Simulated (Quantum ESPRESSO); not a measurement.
# Collinear magnetic orders of FeAs (Westerveldite) with Quantum ESPRESSO

Does FeAs (Westerveldite) prefer parallel or opposed moments?

Main program and level: Quantum ESPRESSO 7.5; PBEsol; plane waves with GBRV 1.5 PBEsol potentials, no spin-orbit coupling.

**Measured values to reproduce.**

“Non-collinear spin-density wave antiferromagnetism in FeAs” (2010, arxiv:1012.5311) reports for FeAs, MnP-type (B31) orthorhombic, by neutron powder diffraction (powder, 4 K): moment (Fe moment, simple spiral model) 0.5 ± 0.05 μB [model-dependent: simple spiral fit, indistinguishable from collinear SDW in powder data …].

Most raw output is cut from this account.

The database entry behind the starting cell differs from later determinations by our own check (old inner coordinates), so it need not match the best structure at ambient conditions.

### Step 1. Set-up

Symmetry: Pnma, No. 62, orthorhombic system. The conventional cell has a = 5.439 Å, b = 3.373 Å, c = 6.028 Å, α = 90.00°, β = 90.00°, γ = 90.00°. Nearest to Fe lie 6 As at 2.34 to 2.57 Å. Nearest to As lie 6 Fe at 2.34 to 2.57 Å. Farther neighbours are not listed.

The cell comes from the Crystallography Open Database.

### Step 2. Run 1, typed as ferro ++++

The signs are those of the starting moments on the seeded atoms, the atoms that are given a moment.

pw.in reads:

```
&CONTROL
  calculation = 'scf'
  prefix = 'pwscf'
  outdir = './tmp'
  pseudo_dir = './pseudo'
  disk_io = 'nowf'
/
&SYSTEM
  ibrav = 0
  nat = 8
  ntyp = 2
  ecutwfc = 40
  ecutrho = 280
  nbnd = 60
  occupations = 'smearing'
  smearing = 'fd'
  degauss = 0.00734986
  nspin = 2
  starting_magnetization(1) = 0.175
  starting_magnetization(2) = 0
/
&ELECTRONS
  conv_thr = 1.6d-08
  electron_maxstep = 150
  mixing_beta = 0.3
/
ATOMIC_SPECIES
Fe     55.8450 fe_pbesol_v1.5.uspp.F.UPF
As     74.9216 as_pbesol_v1.uspp.F.UPF
CELL_PARAMETERS angstrom
   5.4390000000    0.0000000000    0.0000000000
   0.0000000000    3.3730000000    0.0000000000
   0.0000000000    0.0000000000    6.0280000000
ATOMIC_POSITIONS crystal
Fe      0.9900000000    0.7500000000    0.1900000000
Fe      0.0100000000    0.2500000000    0.8100000000
Fe      0.5100000000    0.2500000000    0.6900000000
Fe      0.4900000000    0.7500000000    0.3100000000
As      0.8000000000    0.7500000000    0.5800000000
As      0.2000000000    0.2500000000    0.4200000000
As      0.7000000000    0.2500000000    0.0800000000
As      0.3000000000    0.7500000000    0.9200000000
K_POINTS automatic
6 8 4 0 0 0
```

On the command line:

```sh
$ OMP_NUM_THREADS=1 mpirun -n 4 pw.x -nk 4 -in pw.in > pw.out
```

Elapsed: 3.3 min, on 4 MPI ranks of Arm Neoverse V2, shared host; peak memory 0.77 GiB.

Spin moment in the atom's sphere by atom:

```csv
atom,spin moment in the atom's sphere (μB)
Fe1,0.803
Fe2,0.803
Fe3,0.803
Fe4,0.803
As5,-0.041
As6,-0.041
As7,-0.041
As8,-0.041
```

Read from the output:

| Quantity | Value |
| --- | --- |
| smearing term TS | 0.2821 eV |
| magnetization | 2.957 μB |
| absolute magnetization | 3.678 μB |
| final state | ferromagnetic |

### Step 3. Start 2: antiferro ++−−

pw.in reads:

```
&CONTROL
  calculation = 'scf'
  prefix = 'pwscf'
  outdir = './tmp'
  pseudo_dir = './pseudo'
  disk_io = 'nowf'
/
&SYSTEM
  ibrav = 0
  nat = 8
  ntyp = 3
  ecutwfc = 40
  ecutrho = 280
  nbnd = 55
  occupations = 'smearing'
  smearing = 'fd'
  degauss = 0.00734986
  nspin = 2
  starting_magnetization(1) = 0.175
  starting_magnetization(2) = -0.175
  starting_magnetization(3) = 0
/
&ELECTRONS
  conv_thr = 1.6d-08
  electron_maxstep = 150
  mixing_beta = 0.3
/
ATOMIC_SPECIES
Fe1    55.8450 fe_pbesol_v1.5.uspp.F.UPF
Fe2    55.8450 fe_pbesol_v1.5.uspp.F.UPF
As     74.9216 as_pbesol_v1.uspp.F.UPF
CELL_PARAMETERS angstrom
   5.4390000000    0.0000000000    0.0000000000
   0.0000000000    3.3730000000    0.0000000000
   0.0000000000    0.0000000000    6.0280000000
ATOMIC_POSITIONS crystal
Fe1     0.9900000000    0.7500000000    0.1900000000
Fe1     0.0100000000    0.2500000000    0.8100000000
Fe2     0.5100000000    0.2500000000    0.6900000000
Fe2     0.4900000000    0.7500000000    0.3100000000
As      0.8000000000    0.7500000000    0.5800000000
As      0.2000000000    0.2500000000    0.4200000000
As      0.7000000000    0.2500000000    0.0800000000
As      0.3000000000    0.7500000000    0.9200000000
K_POINTS automatic
6 8 4 0 0 0
```

Elapsed: 3.2 min, on 4 MPI ranks; peak memory 0.92 GiB; 13 min of CPU time.

Spin moment in the atom's sphere by atom:

```csv
atom,spin moment in the atom's sphere (μB)
Fe1,1.06
Fe2,1.06
Fe3,-1.06
Fe4,-1.06
As5,0.00
As6,0.00
As7,0.00
As8,0.00
```

This step gave:

| Property | Result |
| --- | --- |
| smearing term TS | 0.2166 eV |
| magnetization | 0 μB |
| absolute magnetization | 4.695 μB |
| final state | antiferromagnetic |

### Step 4. Run 3 (antiferro +−+−)

Changes to pw.in since step 3:

```diff
@@ -37,4 +37,4 @@
 Fe1     0.9900000000    0.7500000000    0.1900000000
-Fe1     0.0100000000    0.2500000000    0.8100000000
-Fe2     0.5100000000    0.2500000000    0.6900000000
+Fe2     0.0100000000    0.2500000000    0.8100000000
+Fe1     0.5100000000    0.2500000000    0.6900000000
 Fe2     0.4900000000    0.7500000000    0.3100000000
```

Wall time 2.8 min (4 MPI ranks); peak memory 0.86 GiB.

Spin moment in the atom's sphere by atom:

```csv
atom,spin moment in the atom's sphere (μB)
Fe1,1.27
Fe2,-1.27
Fe3,1.27
Fe4,-1.27
As5,0.00
As6,0.00
As7,0.00
As8,0.00
```

Read from the output:

```yaml
smearing_term_ts: 0.1754 eV
magnetization: 0 μB
absolute_magnetization: 5.617 μB
final_state: antiferromagnetic
```

### Step 5. Energies of the orders

An order is kept where moments of 0.15 μB or more survive with the typed signs; meshes match where a doubled cell samples the same k points as the first cell.

Orders:

```csv
start,final state,typed order kept,energy over the lowest (meV a seeded atom),largest site moment (μB),net moment (μB a cell of the first run),mesh matched,CPU time (s)
ferro ++++,ferromagnetic,yes,21.8,0.8026,2.957,yes,798.5
antiferro ++--,antiferromagnetic,yes,8.65,1.059,0,yes,777.8
antiferro +-+-,antiferromagnetic,yes,0,1.268,0,yes,675.4
```

### Step 6. Outcome

```yaml
lowest_state_found: antiferromagnetic (from antiferro +-+-)
largest_site_moment: 1.27 μB
next_state_with_moments: antiferromagnetic, 8.65 meV a seeded atom higher
```

The smearing terms TS of the orders run from 44 to 71 meV a seeded atom, so the differences would change at a smaller width: an order with a larger TS is lowered more by the smearing. Only these 3 starts were compared; other wavevectors, canted and longer-period orders were not. A computed site moment is spin alone and hangs on the region that is counted: the program's spheres do not touch and miss the tail of the moment. Measured moments hold any orbital part as well, and belong to the order of the sample, which need not be the order of this run. Energies are free energies at an electronic temperature of 1160 K, which lowers moments and differences where the moments are itinerant.

Comparison with the measured values:

| quantity | measured | in the sphere |
| --- | --- | --- |
| moment (Fe) (μB) | 0.5 | 1.27 (+153.5 %) |

Measured values from arxiv:1012.5311 (2010).

**Verdict.** The moment is off by +153.5 %. No cell relaxation is part of this session.

[Logs and program files are shortened in this print: banners, set-up blocks, solver, clock and traceback lines can be left out without a mark of their own.]

[Logs are printed without paths, hosts, clocks, repeated set-up lines and the standing remarks that a program may print on its own settings, such as how far it seeks lower states.]

[Hosts, paths, dates, database ids (printed as entryN), source tags and the programs' standing remarks are cut or masked in the printed files.]

[Where a cell is said to come from a database of computed structures, the database is the Materials Project.]
